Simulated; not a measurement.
# Charge state 0 of F_C in SiC (P6_3mc)

One charge state (0) of a substitutional impurity in SiC (P6_3mc), run in a cell of 108 host atoms with 1 C taken out and 1 F put in.

Main program and level: unnamed code; plane-wave PAW DFT, r2SCAN; relaxation and single points of a defect supercell.

### 1. Set-up

The cell holds 108 atoms: 54 Si, 53 C and 1 F. Cell: a = 9.236 Å, b = 9.236 Å, c = 15.108 Å, α = 90.0°, β = 90.0°, γ = 120.0°. It derives from SiC (space group P6_3mc). Nearest the centre at fractional (0.556, 0.444, 0.542): F59 at 0.00 Å, Si89 at 1.89 Å, Si53 at 1.89 Å, Si101 at 1.89 Å, Si51 at 1.89 Å, C23 at 3.08 Å, C47 at 3.08 Å, C11 at 3.08 Å.

The host's dielectric constants go in as inputs: (7.09, 7.09, 7.35) for the electrons alone, (10.43, 10.43, 10.95) with the ions, computed on the host (DFPT, PBEsol, on the r2SCAN cell), and a cell off the functional's own equilibrium shifts the ionic part.

The cell's shortest repeat is 9.2 Å.

The run is spin-polarised, with the moment locked to 1 μB.

### 2. Relaxing the atoms, r2SCAN

Random displacements of about 0.05 Å break the site symmetry at the start, so that the relaxation can reach a distorted minimum if there is one. Forces are taken at one point at (¼, ¼, ¼). The electron count is odd, so at least one spin is unpaired; this run locks the moment at 1 μB.

Input file q0_M1.relax/input.yaml:

```yaml
crystal:
  lattice:
    - [9.23599493, 0.0, 0.0]
    - [-4.61799746, 7.99860624, 0.0]
    - [0.0, 0.0, 15.1078644]
  atoms:
    - { symbol: Si, position: [0.11111111, 0.22222222, 0.8329854] }
    - { symbol: Si, position: [0.22222222, 0.11111111, 0.3329854] }
    - { symbol: Si, position: [0.22222222, 0.11111111, 0.66650102] }
[... 1 atom line left out ...]
    - { symbol: Si, position: [0.0, 0.0, 0.49972248] }
[... 3 atom lines left out ...]
    - { symbol: C, position: [0.11111111, 0.22222222, 0.70799668] }
[... 1 atom line left out ...]
    - { symbol: C, position: [0.22222222, 0.11111111, 0.54152848] }
[... 2 atom lines left out ...]
    - { symbol: Si, position: [0.22222222, 0.44444444, 0.3329854] }
    - { symbol: Si, position: [0.22222222, 0.44444444, 0.66650102] }
[... 1 atom line left out ...]
    - { symbol: Si, position: [0.0, 0.33333333, 0.49972248] }
[... 5 atom lines left out ...]
    - { symbol: C, position: [0.22222222, 0.44444444, 0.54152848] }
[... 5 atom lines left out ...]
    - { symbol: Si, position: [0.0, 0.66666667, 0.49972248] }
[... 2 atom lines left out ...]
    - { symbol: C, position: [0.0, 0.66666667, 0.37436694] }
[... 4 atom lines left out ...]
    - { symbol: Si, position: [0.44444444, 0.22222222, 0.8329854] }
    - { symbol: Si, position: [0.55555556, 0.11111111, 0.3329854] }
    - { symbol: Si, position: [0.55555556, 0.11111111, 0.66650102] }
[... 1 atom line left out ...]
    - { symbol: Si, position: [0.33333333, 0.0, 0.49972248] }
[... 2 atom lines left out ...]
    - { symbol: C, position: [0.33333333, 0.0, 0.37436694] }
    - { symbol: C, position: [0.44444444, 0.22222222, 0.70799668] }
[... 1 atom line left out ...]
    - { symbol: C, position: [0.55555556, 0.11111111, 0.54152848] }
[... 1 atom line left out ...]
    - { symbol: Si, position: [0.44444444, 0.55555556, 0.8329854] }
    - { symbol: Si, position: [0.55555556, 0.44444444, 0.3329854] }
    - { symbol: Si, position: [0.55555556, 0.44444444, 0.66650102] }
[... 1 atom line left out ...]
    - { symbol: Si, position: [0.33333333, 0.33333333, 0.49972248] }
[... 2 atom lines left out ...]
    - { symbol: C, position: [0.33333333, 0.33333333, 0.37436694] }
    - { symbol: C, position: [0.44444444, 0.55555556, 0.70799668] }
[... 1 atom line left out ...]
    - { symbol: F, position: [0.55555556, 0.44444444, 0.54152848] }
[... 2 atom lines left out ...]
    - { symbol: Si, position: [0.55555556, 0.77777778, 0.3329854] }
    - { symbol: Si, position: [0.55555556, 0.77777778, 0.66650102] }
[... 1 atom line left out ...]
    - { symbol: Si, position: [0.33333333, 0.66666667, 0.49972248] }
[... 2 atom lines left out ...]
    - { symbol: C, position: [0.33333333, 0.66666667, 0.37436694] }
[... 2 atom lines left out ...]
    - { symbol: C, position: [0.55555556, 0.77777778, 0.54152848] }
[... 5 atom lines left out ...]
    - { symbol: Si, position: [0.66666667, 0.0, 0.49972248] }
[... 3 atom lines left out ...]
    - { symbol: C, position: [0.77777778, 0.22222222, 0.70799668] }
[... 3 atom lines left out ...]
    - { symbol: Si, position: [0.77777778, 0.55555556, 0.8329854] }
    - { symbol: Si, position: [0.88888889, 0.44444444, 0.3329854] }
    - { symbol: Si, position: [0.88888889, 0.44444444, 0.66650102] }
[... 1 atom line left out ...]
    - { symbol: Si, position: [0.66666667, 0.33333333, 0.49972248] }
[... 2 atom lines left out ...]
    - { symbol: C, position: [0.66666667, 0.33333333, 0.37436694] }
    - { symbol: C, position: [0.77777778, 0.55555556, 0.70799668] }
[... 1 atom line left out ...]
    - { symbol: C, position: [0.88888889, 0.44444444, 0.54152848] }
[... 2 atom lines left out ...]
    - { symbol: Si, position: [0.88888889, 0.77777778, 0.3329854] }
    - { symbol: Si, position: [0.88888889, 0.77777778, 0.66650102] }
[... 1 atom line left out ...]
    - { symbol: Si, position: [0.66666667, 0.66666667, 0.49972248] }
[... 2 atom lines left out ...]
    - { symbol: C, position: [0.66666667, 0.66666667, 0.37436694] }
    - { symbol: C, position: [0.77777778, 0.88888889, 0.70799668] }
[... 1 atom line left out ...]
    - { symbol: C, position: [0.88888889, 0.77777778, 0.54152848] }
    - { symbol: C, position: [0.77777778, 0.88888889, 0.04152848] }
  host:
    repeats: [3, 3, 1]
    atoms:
      - { symbol: Si, position: [0.33333333, 0.66666667, 0.8329854] }
      - { symbol: Si, position: [0.66666667, 0.33333333, 0.3329854] }
      # ... 10 more atoms of the perfect host
basis:
  ecutwfc: 500
  xc_grid: 2
hamiltonian:
  xc: r2scan
  pseudopotentials: { kind: paw, paw: { folder: soft_1 } }
kpoints:
  mp_grid: { grid: [1, 1, 1], shift: [0.25, 0.25, 0.25] }
magnetization:
  spin_polarized: true
  initial_magnetization: 1
  spin_locking: { lock_magnetization: hard }
scf:
  occupations: { method: fixed }
  max_iter: 100
output:
  forces: true
  charged_corrections:
    epsilon: [7.09, 7.09, 7.35]
    static_epsilon: [10.43, 10.43, 10.95]
    defect_position: [0.555556, 0.444444, 0.541528]
relax:
  f_tol: 0.02
  max_steps: 80
  random_displacement: { amplitude: 0.05, seed: 4376 }
checkpoint:
  write: "../q0_M1.relax.run"
  compress: false
  write_wavefunctions: true
  write_every: 100000
```

Started as:

```console
dft run input.yaml --threads 4 --pin off --max-ram 15073MiB --backend cpu --events-out ev --progress --plain --runs-dir out
```

Numbers of over 12 decimals in the logs are rounded to 6 here.

The program printed:

```text
[... repeated set-up lines and file paths are left out, and long positions are rounded to six places ...]
Warning: This run holds its total moment fixed (magnetization.spin_locking.lock_magnetization: hard) and mixes its density by anderson or broyden (scf.mixing.algorithm, typed or taken by auto). [...]
Engine: dft, aarch64-unknown-linux-gnu
Pseudopotentials: kind: paw
Pseudopotential: Si, paw, valence charge 4, recommended cutoff 500 eV (meta_gga), soft_1/Si.paw
Pseudopotential: C, paw, valence charge 4, recommended cutoff 500 eV (meta_gga), soft_1/C.paw
Pseudopotential: F, paw, valence charge 7, recommended cutoff 500 eV (meta_gga), soft_1/F.paw
Functional definition: r2SCAN
  parameter k0 = 0.174
  parameter k1 = 0.065
  parameter a1 = 4.9479
  exchange = r2scan_x(k0 = k0, k1 = k1, a1 = a1)
  correlation = r2scan_c
Crystal: 108 atoms, lattice volume = 1116.095 Å³
Basis set: ecut = 500 eV, 28399 PW (Γ), exchange–correlation on 144×144×240 points (8 copies of the dense FFT grid, shifted against one another)
Bands: 326, of which v1, the nominal top of the filled ones, is band 218 counted from 1 (217 counted from 0)
Symmetry: 1 space group operations
k-points: 1
Non-local potential: Si, projectors of the file, l = 0: 2, l = 1: 2, l = 2: 1
Non-local potential: C, projectors of the file, l = 0: 2, l = 1: 2, l = 2: 1
Non-local potential: F, projectors of the file, l = 0: 2, l = 1: 2, l = 2: 1
PAW form: soft (Blöchl's): semilocal exchange-correlation on the pseudo side does not see the compensation charge
PAW frozen core: Si, regenerated for the run's functional (the file was generated under x = pbe(κ = 0.804, μ = 0.219515), c = pbe(β = 0.066725))
PAW frozen core: C, regenerated for the run's functional (the file was generated under x = pbe(κ = 0.804, μ = 0.219515), c = pbe(β = 0.066725))
PAW frozen core: F, regenerated for the run's functional (the file was generated under x = pbe(κ = 0.804, μ = 0.219515), c = pbe(β = 0.066725))
PAW one-centre angular grid: Si, 302 points (default); XC on 160 Gauss nodes
PAW one-centre angular grid: C, 302 points (default); XC on 219 of its mesh's 2255 points in the sphere
PAW one-centre angular grid: F, 302 points (default); XC on 160 Gauss nodes
Initial density: superposition of atomic densities (chi_scale 0.1, normalization cell, long waves 22 % of neutral atoms (reshape's long-wave potential 1.22 eV rms, cloud 1.68 Å wide))
Starting moments: Σ|m| = 1 μB on 108 of 108 sites
Initial wavefunctions: pseudopotential atomic-orbital guess
Functional: x = r2scan, c = r2scan; τ floored in thin density (d = 2e-4 eV/Å³)
SCF iter   1: F=—  HF=-48794.345925 eV  |F-HF|=—  |Δ(HF+E_count)|=         —  Δρ=8.45e-2 (↑8.42e-2 ↓8.45e-2)  dr2=5.04e2  dr2_τ=8.17e0  dr2_m=7.83e-3  M=1.000 μB ∫|m|=1.004 μB  β_m=1.20  ethr=3.10e-3  ⟨swp⟩=5.0  Hψ=2228  notcnv=0  defer=208
preconditioner: auto → Resta (q_TF=auto, 2.332 Å⁻¹)  ε∞=3.9  [insulator: Δε(μ)=0.038 eV  Ē_g=13.708 eV  n_scr=244 (ndim 8)  ℏωp=23.2 eV  f_vac=0.000  ε∞_Penn≈3.9]
spin=Collinear: Resta preconditioning applied to the charge; magnetization (m = ρ↑ − ρ↓) channel mixes plain (no charge-response kernel on spin).
SCF iter   2: F=—  HF=-48704.131116 eV  |F-HF|=—  |Δ(HF+E_count)|=    9.02e1  Δρ=4.28e-2 (↑4.28e-2 ↓4.28e-2)  dr2=1.18e2  dr2_τ=6.19e-1  dr2_m=1.06e-2  M=1.000 μB ∫|m|=1.126 μB  β_m=1.20  ethr=3.10e-3  ⟨swp⟩=5.5  Hψ=1904  notcnv=0  defer=212  κ⁻¹=1.0e0(r=1)
SCF iter   3: F=—  HF=-48682.329243 eV  |F-HF|=—  |Δ(HF+E_count)|=    2.18e1  Δρ=2.15e-2 (↑2.15e-2 ↓2.15e-2)  dr2=2.10e1  dr2_τ=1.15e-1  dr2_m=5.09e-3  M=1.000 μB ∫|m|=1.189 μB  β_m=1.20  ethr=3.10e-3  ⟨swp⟩=6.5  Hψ=1471  notcnv=0  defer=211  κ⁻¹=9.1e-2(r=2)
SCF iter   4: F=—  HF=-48681.265841 eV  |F-HF|=—  |Δ(HF+E_count)|=    1.06e0  Δρ=1.14e-2 (↑1.14e-2 ↓1.13e-2)  dr2=3.77e0  dr2_τ=2.03e-2  dr2_m=2.30e-3  M=1.000 μB ∫|m|=1.201 μB  β_m=1.20  ethr=3.10e-3  ⟨swp⟩=6.5  Hψ=1141  notcnv=0  defer=212  κ⁻¹=4.5e-3(r=3)
SCF iter   5: F=—  HF=-48681.664279 eV  |F-HF|=—  |Δ(HF+E_count)|=   3.98e-1  Δρ=4.66e-3 (↑4.64e-3 ↓4.66e-3)  dr2=6.21e-1  dr2_τ=3.55e-3  dr2_m=1.25e-3  M=1.000 μB ∫|m|=1.201 μB  β_m=1.20  ethr=8.68e-4  ⟨swp⟩=4.0  Hψ=1010  notcnv=0  defer=213  κ⁻¹=9.8e-4(r=4)
SCF iter   6: F=—  HF=-48681.753484 eV  |F-HF|=—  |Δ(HF+E_count)|=   8.92e-2  Δρ=1.23e-3 (↑1.23e-3 ↓1.22e-3)  dr2=6.87e-2  dr2_τ=5.78e-4  dr2_m=4.83e-4  M=1.000 μB ∫|m|=1.200 μB  β_m=1.20  ethr=1.43e-4  ⟨swp⟩=5.0  Hψ=790  notcnv=0  defer=213  κ⁻¹=1.5e-4(r=5)
SCF iter   7: F=—  HF=-48681.762645 eV  |F-HF|=—  |Δ(HF+E_count)|=   9.16e-3  Δρ=5.45e-4 (↑5.45e-4 ↓5.39e-4)  dr2=9.66e-3  dr2_τ=7.49e-5  dr2_m=1.22e-4  M=1.000 μB ∫|m|=1.184 μB  β_m=1.20  ethr=1.58e-5  ⟨swp⟩=7.0  Hψ=905  notcnv=0  defer=213  κ⁻¹=2.3e-5(r=6)
SCF iter   8: F=—  HF=-48681.764208 eV  |F-HF|=—  |Δ(HF+E_count)|=   1.56e-3  Δρ=3.30e-4 (↑3.30e-4 ↓3.19e-4)  dr2=3.36e-3  dr2_τ=2.07e-5  dr2_m=2.01e-5  M=1.000 μB ∫|m|=1.177 μB  β_m=1.20  ethr=2.22e-6  ⟨swp⟩=4.0  Hψ=1001  notcnv=0  defer=213  κ⁻¹=5.3e-6(r=7)
SCF iter   9: F=—  HF=-48681.765048 eV  |F-HF|=—  |Δ(HF+E_count)|=   8.40e-4  Δρ=1.48e-4 (↑1.43e-4 ↓1.48e-4)  dr2=5.22e-4  dr2_τ=5.98e-6  dr2_m=9.45e-6  M=1.000 μB ∫|m|=1.179 μB  β_m=1.20  ethr=7.72e-7  ⟨swp⟩=4.0  Hψ=893  notcnv=0  defer=213  κ⁻¹=1.1e-6(r=8)
SCF iter  10: F=—  HF=-48681.765248 eV  |F-HF|=—  |Δ(HF+E_count)|=   2.00e-4  Δρ=4.96e-5 (↑4.89e-5 ↓4.96e-5)  dr2=7.27e-5  dr2_τ=6.10e-7  dr2_m=9.28e-7  M=1.000 μB ∫|m|=1.180 μB  β_m=1.20  ethr=1.20e-7  ⟨swp⟩=3.5  Hψ=883  notcnv=0  defer=213  κ⁻¹=1.2e-6(r=8)
SCF iter  11: F=—  HF=-48681.765288 eV  |F-HF|=—  |Δ(HF+E_count)|=   4.05e-5  Δρ=1.95e-5 (↑1.93e-5 ↓1.95e-5)  dr2=1.26e-5  dr2_τ=8.05e-8  dr2_m=1.01e-7  M=1.000 μB ∫|m|=1.180 μB  β_m=1.20  ethr=1.67e-8  ⟨swp⟩=3.5  Hψ=883  notcnv=0  defer=213  κ⁻¹=4.5e-7(r=8)
SCF iter  12: F=-48681.765290 eV  HF=-48681.765289 eV  |F-HF|=4.91e-7  |Δ(HF+E_count)|=   1.22e-6  Δρ=1.01e-5 (↑9.90e-6 ↓1.01e-5)  dr2=3.45e-6  dr2_τ=1.94e-8  dr2_m=3.23e-8  M=1.000 μB ∫|m|=1.179 μB  ethr=2.30e-9  ⟨swp⟩=5.5  Hψ=1537  notcnv=0
SCF 1 converged in 12 iterations: F = -48681.765290 eV  dr2 = 3.45e-6
  greatest PAW one-centre occupation: 0.963 electrons in one spin orbital (limit 2), on the F atom at site 58 (counted from 0), in its partial waves of l = 0
relax step   1: F+E_penalty+E_count = -48681.76528972 eV  Δ(F+E_penalty+E_count) = +0.000e0 eV  max|allowed force component| = 5.599e0 eV/Å  Δτ_max = 0.0000 Å  (12 SCF iters, dr2 threshold 1.00e-5 eV, accepted)
[... the SCF cycles and remarks between the steps are left out from here to the last step ...]
[...]
SCF iter   1: F=—  HF=-48688.812651 eV  |F-HF|=—  |Δ(HF+E_count)|=         —  Δρ=4.20e-4 (↑4.17e-4 ↓4.20e-4)  dr2=9.82e-3  dr2_τ=4.82e-3  dr2_m=8.82e-6  M=1.000 μB ∫|m|=1.179 μB  β_m=1.20  ethr=1.44e-5  ⟨swp⟩=5.0  Hψ=1245  notcnv=0  defer=213
SCF iter   2: F=—  HF=-48688.816476 eV  |F-HF|=—  |Δ(HF+E_count)|=   3.83e-3  Δρ=2.63e-4 (↑2.63e-4 ↓2.62e-4)  dr2=3.81e-3  dr2_τ=1.79e-5  dr2_m=8.93e-7  M=1.000 μB ∫|m|=1.179 μB  β_m=1.20  ethr=2.26e-6  ⟨swp⟩=2.0  Hψ=1107  notcnv=0  defer=213  κ⁻¹=1.0e0(r=1)
SCF iter   3: F=—  HF=-48688.815691 eV  |F-HF|=—  |Δ(HF+E_count)|=   7.85e-4  Δρ=1.34e-4 (↑1.33e-4 ↓1.34e-4)  dr2=8.03e-4  dr2_τ=4.82e-6  dr2_m=1.14e-7  M=1.000 μB ∫|m|=1.179 μB  β_m=1.20  ethr=8.75e-7  ⟨swp⟩=2.0  Hψ=882  notcnv=0  defer=213  κ⁻¹=1.4e-1(r=2)
SCF iter   4: F=—  HF=-48688.815513 eV  |F-HF|=—  |Δ(HF+E_count)|=   1.78e-4  Δρ=5.58e-5 (↑5.48e-5 ↓5.58e-5)  dr2=1.13e-4  dr2_τ=9.00e-7  dr2_m=1.52e-7  M=1.000 μB ∫|m|=1.180 μB  β_m=1.20  ethr=1.85e-7  ⟨swp⟩=2.0  Hψ=882  notcnv=0  defer=210  κ⁻¹=4.3e-3(r=3)
SCF iter   5: F=—  HF=-48688.815507 eV  |F-HF|=—  |Δ(HF+E_count)|=   6.32e-6  Δρ=2.05e-5 (↑2.02e-5 ↓2.05e-5)  dr2=1.18e-5  dr2_τ=1.10e-7  dr2_m=2.10e-8  M=1.000 μB ∫|m|=1.180 μB  β_m=1.20  ethr=2.60e-8  ⟨swp⟩=2.5  Hψ=883  notcnv=0  defer=205  κ⁻¹=2.3e-4(r=4)
SCF iter   6: F=—  HF=-48688.815059 eV  |F-HF|=—  |Δ(HF+E_count)|=   4.48e-4  Δρ=8.17e-6 (↑7.95e-6 ↓8.17e-6)  dr2=1.79e-6  dr2_τ=2.95e-8  dr2_m=1.36e-8  M=1.000 μB ∫|m|=1.179 μB  β_m=1.20  ethr=2.71e-9  ⟨swp⟩=2.0  Hψ=882  notcnv=0  defer=205  κ⁻¹=8.9e-5(r=5)
SCF iter   7: F=—  HF=-48688.815060 eV  |F-HF|=—  |Δ(HF+E_count)|=   4.83e-7  Δρ=3.47e-6 (↑3.47e-6 ↓3.36e-6)  dr2=3.28e-7  dr2_τ=5.65e-9  dr2_m=2.11e-9  M=1.000 μB ∫|m|=1.179 μB  β_m=1.20  ethr=4.12e-10  ⟨swp⟩=2.5  Hψ=883  notcnv=0  defer=205  κ⁻¹=2.0e-5(r=6)
SCF iter   8: F=—  HF=-48688.815060 eV  |F-HF|=—  |Δ(HF+E_count)|=   9.59e-8  Δρ=1.65e-6 (↑1.60e-6 ↓1.65e-6)  dr2=5.59e-8  dr2_τ=1.77e-9  dr2_m=1.32e-9  M=1.000 μB ∫|m|=1.179 μB  β_m=1.20  ethr=2.30e-11  ⟨swp⟩=4.0  Hψ=1857  notcnv=0  κ⁻¹=6.7e-6(r=7)
SCF iter   9: F=-48688.815060 eV  HF=-48688.815060 eV  |F-HF|=3.81e-9  |Δ(HF+E_count)|=   3.29e-8  Δρ=8.00e-7 (↑8.00e-7 ↓7.93e-7)  dr2=1.12e-8  dr2_τ=2.68e-10  dr2_m=1.14e-10  M=1.000 μB ∫|m|=1.179 μB  ethr=1.29e-11  ⟨swp⟩=3.5  Hψ=1423  notcnv=0
SCF 29 converged in 9 iterations: F = -48688.815060 eV  dr2 = 1.12e-8
relax step  29: F+E_penalty+E_count = -48688.81505992 eV  Δ(F+E_penalty+E_count) = -1.630e-3 eV  max|allowed force component| = 9.251e-3 eV/Å  Δτ_max = 0.0124 Å  (9 SCF iters, accepted)
NSCF: frozen V_eff on 1 k-points
the band table was solved once a step of the walk had ended and its energy, with any forces and stress, was formed, with the checks that follow a solve (3396 applications of the Hamiltonian). They found nothing against the state; [...]
iter 1 solved again at ethr=2.57e-12 eV; its pass at ethr=3.10e-3 eV (dr2=1.12e-8 eV) is discarded
SCF iter   1: F=—  HF=-48688.815060 eV  |F-HF|=—  |Δ(HF+E_count)|=         —  Δρ=8.00e-7 (↑8.00e-7 ↓7.94e-7)  dr2=1.12e-8  dr2_τ=2.68e-10  dr2_m=1.15e-10  M=1.000 μB ∫|m|=1.179 μB  β_m=1.20  ethr=2.57e-12  ⟨swp⟩=2.0  Hψ=2225  notcnv=0
SCF iter   2: F=-48688.815060 eV  HF=-48688.815060 eV  |F-HF|=2.66e-9  |Δ(HF+E_count)|=   2.56e-9  Δρ=5.75e-7 (↑5.75e-7 ↓5.75e-7)  dr2=5.89e-9  dr2_τ=1.53e-10  dr2_m=7.56e-12  M=1.000 μB ∫|m|=1.179 μB  ethr=2.57e-12  ⟨swp⟩=3.0  Hψ=1098  notcnv=0
SCF 30 converged in 2 iterations: F = -48688.815060 eV  dr2 = 5.89e-9
NSCF: frozen V_eff on 1 k-points
the band table was solved once a step of the walk had ended and its energy, with any forces and stress, was formed, with the checks that follow a solve (2103 applications of the Hamiltonian). They found nothing against the state; [...]
SCF converged after 2 iterations
Stability not checked: this state was not tested for a lower state beside it, because the mixer in use, unlike msr1, does not test its closes by its own steps (another_mixer; see scf.mixing.algorithm and scf.lower_state_search)
Magnetization: 1.0000 μB (218.0000 up, 217.0000 down)
Absolute magnetization: 1.1835 μB (∫|ρ↑−ρ↓|, with the PAW one-centre terms)
Spin contamination: 0.0066 ħ² per cell (⟨S²⟩ above its minimum at these occupations)
Per-site moments (μB) at R_I (Å): [(0.000359245, 0.776183), (0.00184619, 0.773931), (0.00082266, 0.773916), [... 105 left out ...]
Free energy (F): -48688.815060 eV
Harris-Foulkes:  -48688.815060 eV  (|F-HF|=2.66e-9)
Internal energy: -48688.815060 eV  (E = F + TS)
E sigma→0 (E₀):  -48688.815060 eV
Fermi energy:    11.448316 (↑ 11.448316, ↓ 9.824544) eV
--- Per-component energies (eV) ---
  E_band       = 1328.777120
  E_kinetic    = 7327.974899
  E_local      = -5757.871309  (includes V_loc(G=0)·N_el)
  E_nonlocal   = 2445.119533
  E_hartree    = 1999.285077
  E_xc         = -5508.527019
  E_vxc        = -6411.645653  (∫ρ·V_xc dr)
  E_paw        = -33581.000134  (= ΣΔE_a)
  E_vpaw       = -574.253562  (= ΣTr[D̂ρ^β])
  E_aug_tail   = 0.001096  (compensation charges beyond the density's cutoff)
  E_vtau       = 300.881835  (kinetic-family band-sum trace: ∫τ·v_τ [+ j·A + Jᵃ·Aᵃ] dr)
  E_ewald      = -15608.325409
  E_core_change = -5.471795  (= ΣΔE_core)
  E_smearing   = -0.000000  (= −TS)
  E_closure    = 0.000000  (closes the sum)
  Σ components = -48688.815060   (vs F -48688.815060, Δ=0.00e0)
--- Forces (eV/Å), atoms counted from 1 ---
  atom   1  Si    -0.00114185    -0.00035605    -0.00005968
  atom   2  Si     0.00254344    -0.00199382    -0.00000282
  [... 8 atoms left out ...]
  atom  11  C      0.00124171    -0.00235320    -0.00004147
  [... 11 atoms left out ...]
  atom  23  C      0.00047195     0.00276284     0.00086215
  [... 23 atoms left out ...]
  atom  47  C      0.00189035    -0.00414070    -0.00208842
  [... 3 atoms left out ...]
  atom  51  Si     0.00546719     0.00450974    -0.00362609
  [... 1 atom left out ...]
  atom  53  Si    -0.00610440    -0.00926957    -0.00437880
  [... 5 atoms left out ...]
  atom  59  F      0.00735786     0.00116928    -0.00584140
  [... 11 atoms left out ...]
  atom  71  C      0.00099545     0.00158988    -0.00259327
  [... 17 atoms left out ...]
  atom  89  Si    -0.00608957    -0.00081683    -0.00548399
  [... 11 atoms left out ...]
  atom 101  Si    -0.00008547    -0.00655814    -0.00012077
  [... 5 atoms left out ...]
  atom 107  C     -0.00250116    -0.00226528    -0.00066698
  [... 1 atom left out ...]
  max |Σ_I F_I| component: 4.65e-2 eV/Å
--- Band table (eV) ---
  k-point 0 ↑: bands = ["-18.1216", "-6.4469", "-6.1900", "-6.0157", [... 318 left out ...] "18.1021", "18.1367", "18.1535", "18.1744"]
  k-point 0 ↓: bands = ["-18.0972", "-6.4280", "-6.1685", "-5.9993", [... 318 left out ...] "18.1146", "18.1545", "18.1661", "18.1888"]
--- Relaxed structure (29 steps of the walk, 22 accepted, 0 SCFs on fresh bases) ---
  F+E_penalty+E_count = -48688.81505992 eV   max|allowed force component| = 9.251e-3 eV/Å
  atoms:
    - { symbol: Si, position: [0.109015, 0.220149, 0.833495] }
    - { symbol: Si, position: [0.227389, 0.115526, 0.335555] }
    [... 8 atoms left out ...]
    - { symbol: C, position: [0.219177, 0.106920, 0.543558] }
    [... 11 atoms left out ...]
    - { symbol: C, position: [0.221302, 0.447007, 0.544033] }
    [... 23 atoms left out ...]
    - { symbol: C, position: [0.557947, 0.117718, 0.541444] }
    [... 3 atoms left out ...]
    - { symbol: Si, position: [0.525697, 0.429919, 0.664937] }
    [... 1 atom left out ...]
    - { symbol: Si, position: [0.333126, 0.333752, 0.515221] }
    [... 5 atoms left out ...]
    - { symbol: F, position: [0.644211, 0.476727, 0.510209] }
    [... 11 atoms left out ...]
    - { symbol: C, position: [0.552977, 0.778191, 0.543970] }
    [... 17 atoms left out ...]
    - { symbol: Si, position: [0.690204, 0.326037, 0.491436] }
    [... 11 atoms left out ...]
    - { symbol: Si, position: [0.697094, 0.722680, 0.489365] }
    [... 5 atoms left out ...]
    - { symbol: C, position: [0.896844, 0.781943, 0.542440] }
    [... 1 atom left out ...]
```

Run time: 38 min. Hardware: 4 threads of Arm Neoverse V1, shared host; peak memory 5.3 GiB; 2.5 h of CPU time.

(Part 1 of 2 ends here.)

[Logs are printed without paths, hosts, clocks, repeated set-up lines and the standing remarks that a program may print on its own settings, such as how far it seeks lower states.]

[Hosts, paths, dates, database ids (printed as entryN), source tags and the programs' standing remarks are cut or masked in the printed files.]

[A defect's name tells the site on which it was built; relaxed atoms can leave that site.]

[For some hosts the program warned that the k-mesh of the response run may be too coarse for force constants and the static dielectric constant; such warnings are not shown here.]
